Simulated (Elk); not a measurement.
# Magnetic state of FeAs (Westerveldite) from several starts

Wanted: the moments of FeAs (Westerveldite) and the energy of each order that was tried.

Method: PBE; all-electron APW+lo, Dirac cores, scalar-relativistic bands, in Elk 11.2.3 (patched build).

Experimental background.

“The interplay between magnetism, structure, and strong electron-phonon coupling in binary FeAs under pressure” (2010, arxiv:1012.1391) quotes from earlier work for FeAs, orthorhombic MnP-type (high-quality samples, literature value): moment (Fe moment in the incommensurate spin-density-wave state) 0.5 μB [Literature value for a non-collinear incommensurate spin-density wave; moment is …].

Most raw output is cut from this account.

The database entry behind the starting cell differs from later determinations by our own check (old inner coordinates), so it need not match the best structure at ambient conditions.

## 1. Set-up

It takes space group Pnma (No. 62, orthorhombic). The conventional cell has a = 5.439 Å, b = 3.373 Å, c = 6.028 Å, α = 90.00°, β = 90.00°, γ = 90.00°. Nearest to Fe lie 6 As at 2.34 to 2.57 Å. Nearest to As lie 6 Fe at 2.34 to 2.57 Å. Farther neighbours are not listed.

## 2. Order 1, typed as ferro ++++

The parallel start comes first: it fits the smallest cell, keeps the most symmetry and shows whether parallel moments form.

Moments are seeded by fields in the spheres (the last three columns under atoms), set against the wanted direction and reduced each loop.

Contents of elk.in:

```
tasks
  0

xctype
  20

rgkmax
  7.0

nempty
  8

swidth
  0.001837

reducebf
  0.5

epsengy
  1e-05

maxscl
  100

lmaxi
  3

spinpol
  .true.

sppath
  './'

avec
  10.27822039184 0.00000000000 0.00000000000
  0.00000000000 6.37404621836 0.00000000000
  0.00000000000 0.00000000000 11.39126907924

atoms
  2
  'Fe.in'
  4
  0.9900000000 0.7500000000 0.1900000000   0.000000 0.000000 -0.140000
  0.0100000000 0.2500000000 0.8100000000   0.000000 0.000000 -0.140000
  0.5100000000 0.2500000000 0.6900000000   0.000000 0.000000 -0.140000
  0.4900000000 0.7500000000 0.3100000000   0.000000 0.000000 -0.140000
  'As.in'
  4
  0.8000000000 0.7500000000 0.5800000000   0.000000 0.000000 0.000000
  0.2000000000 0.2500000000 0.4200000000   0.000000 0.000000 0.000000
  0.7000000000 0.2500000000 0.0800000000   0.000000 0.000000 0.000000
  0.3000000000 0.7500000000 0.9200000000   0.000000 0.000000 0.000000

ngridk
  6 10 6
```

On the command line:

```console
$ OMP_NUM_THREADS=16 elk
```

Wall time 10 min (16 threads of Arm Neoverse V2, shared host); peak memory 2.5 GiB; 2.5 h of CPU time.

Spin moment in the muffin-tin sphere by atom:

```
atom  spin moment in the muffin-tin sphere (μB)
 Fe1                                      0.755
 Fe2                                      0.755
 Fe3                                      0.755
 Fe4                                      0.755
 As5                                     -0.041
 As6                                     -0.041
 As7                                     -0.041
 As8                                     -0.041
```

Read from the output:

- density of states at the Fermi level: 7.555 states/eV/cell
- moment between the spheres: -0.06421 μB
- magnetization: 2.789 μB
- final state: ferromagnetic

After 23 cycles the largest moment stands at 0.755 μB.

## 3. Order 2, typed as antiferro +--+

An opposed order shows whether the pairs that it reverses prefer unlike signs.

Changes to elk.in since step 2:

```diff
@@ -43,4 +43,4 @@
   0.9900000000 0.7500000000 0.1900000000   0.000000 0.000000 -0.140000
-  0.0100000000 0.2500000000 0.8100000000   0.000000 0.000000 -0.140000
-  0.5100000000 0.2500000000 0.6900000000   0.000000 0.000000 -0.140000
+  0.0100000000 0.2500000000 0.8100000000   0.000000 0.000000 0.140000
+  0.5100000000 0.2500000000 0.6900000000   0.000000 0.000000 0.140000
   0.4900000000 0.7500000000 0.3100000000   0.000000 0.000000 -0.140000
```

On the command line:

```console
$ OMP_NUM_THREADS=16 elk
```

The job ended after 9.4 min (16 threads; peak memory 2.5 GiB; 2.4 h of CPU time).

Spin moment in the muffin-tin sphere by atom:

```
atom  spin moment in the muffin-tin sphere (μB)
 Fe1                                       1.08
 Fe2                                      -1.08
 Fe3                                      -1.08
 Fe4                                       1.08
 As5                                       0.00
 As6                                       0.00
 As7                                       0.00
 As8                                       0.00
```

This step gave:

```
density of states at the Fermi level : 3.457 states/eV/cell
moment between the spheres           : 0 μB
magnetization                        : 0 μB
final state                          : antiferromagnetic
```

It lies 23.2 meV a seeded atom under the first start, and its largest moment is 1.08 μB against 0.755 μB.

## 4. Order 3, typed as no spin polarisation

This run holds no moments, which gives a state to set the others against.

Changes to elk.in since step 3:

```diff
@@ -15,5 +15,2 @@
 
-reducebf
-  0.5
-
 epsengy
@@ -26,5 +23,2 @@
   3
-
-spinpol
-  .true.
 
@@ -42,6 +36,6 @@
   4
-  0.9900000000 0.7500000000 0.1900000000   0.000000 0.000000 -0.140000
-  0.0100000000 0.2500000000 0.8100000000   0.000000 0.000000 0.140000
-  0.5100000000 0.2500000000 0.6900000000   0.000000 0.000000 0.140000
-  0.4900000000 0.7500000000 0.3100000000   0.000000 0.000000 -0.140000
+  0.9900000000 0.7500000000 0.1900000000   0.000000 0.000000 0.000000
+  0.0100000000 0.2500000000 0.8100000000   0.000000 0.000000 0.000000
+  0.5100000000 0.2500000000 0.6900000000   0.000000 0.000000 0.000000
+  0.4900000000 0.7500000000 0.3100000000   0.000000 0.000000 0.000000
   'As.in'
```

On the command line:

```console
$ OMP_NUM_THREADS=16 elk
```

Elapsed: 49 s, on 16 threads; peak memory 0.82 GiB; 13 min of CPU time.

Read from the output:

```yaml
density_of_states_at_the_fermi_level: 12.58 states/eV/cell
final_state: non-magnetic (no spin polarisation)
```

It lies 44.2 meV a seeded atom over the first start.

## 5. Ranking

These are free energies at a smearing of 0.05 eV, so its entropy term is in the differences. They are divided by the number of seeded atoms, so that cells of unlike size compare.

Orders:

```
               start        final state  typed order kept  energy over the lowest (meV a seeded atom)  largest sphere moment (μB)  net moment (μB a primitive cell)  DOS at the Fermi level (states/eV a primitive cell)  mesh matched  CPU time (s)
          ferro ++++      ferromagnetic               yes                                       23.17                      0.7545                             2.789                                                7.555           yes          9079
      antiferro +--+  antiferromagnetic               yes                                           0                        1.08                                 0                                                3.457           yes          8624
no spin polarisation       non-magnetic                 -                                       67.32                           0                                 0                                                12.58           yes           761
```

## 6. What came out

```
lowest state found                 : antiferromagnetic (typed antiferro +--+)
largest site moment                : 1.08 μB
next state                         : ferromagnetic, 23.2 meV a seeded atom higher
energy gained by spin polarisation : 67.3 meV a seeded atom
```

In words: The lowest state found is antiferromagnetic, reached from the start antiferro +--+, with moments up to 1.08 μB. The next state costs 23 meV a seeded atom. Only 3 starts are shown; other collinear patterns, canted and longer-period orders are not. Computed site moments are spin alone, inside the muffin-tin sphere; measured ones also hold the orbital part and what lies outside the sphere, and fluctuations can lower them.

Calculation against experiment:

```
        quantity  measured              PBE
moment (Fe) (μB)       0.5  1.08 (+116.0 %)
```

Measured values from arxiv:1012.1391 (2010).

**Verdict.** The moment is off by +116.0 %. No cell relaxation is part of this session.

[Logs and program files are shortened in this print: banners, set-up blocks, solver, clock and traceback lines can be left out without a mark of their own.]

[Logs are printed without paths, hosts, clocks, repeated set-up lines and the standing remarks that a program may print on its own settings, such as how far it seeks lower states.]

[Hosts, paths, dates, database ids (printed as entryN), source tags and the programs' standing remarks are cut or masked in the printed files.]

[Where a cell is said to come from a database of computed structures, the database is the Materials Project.]
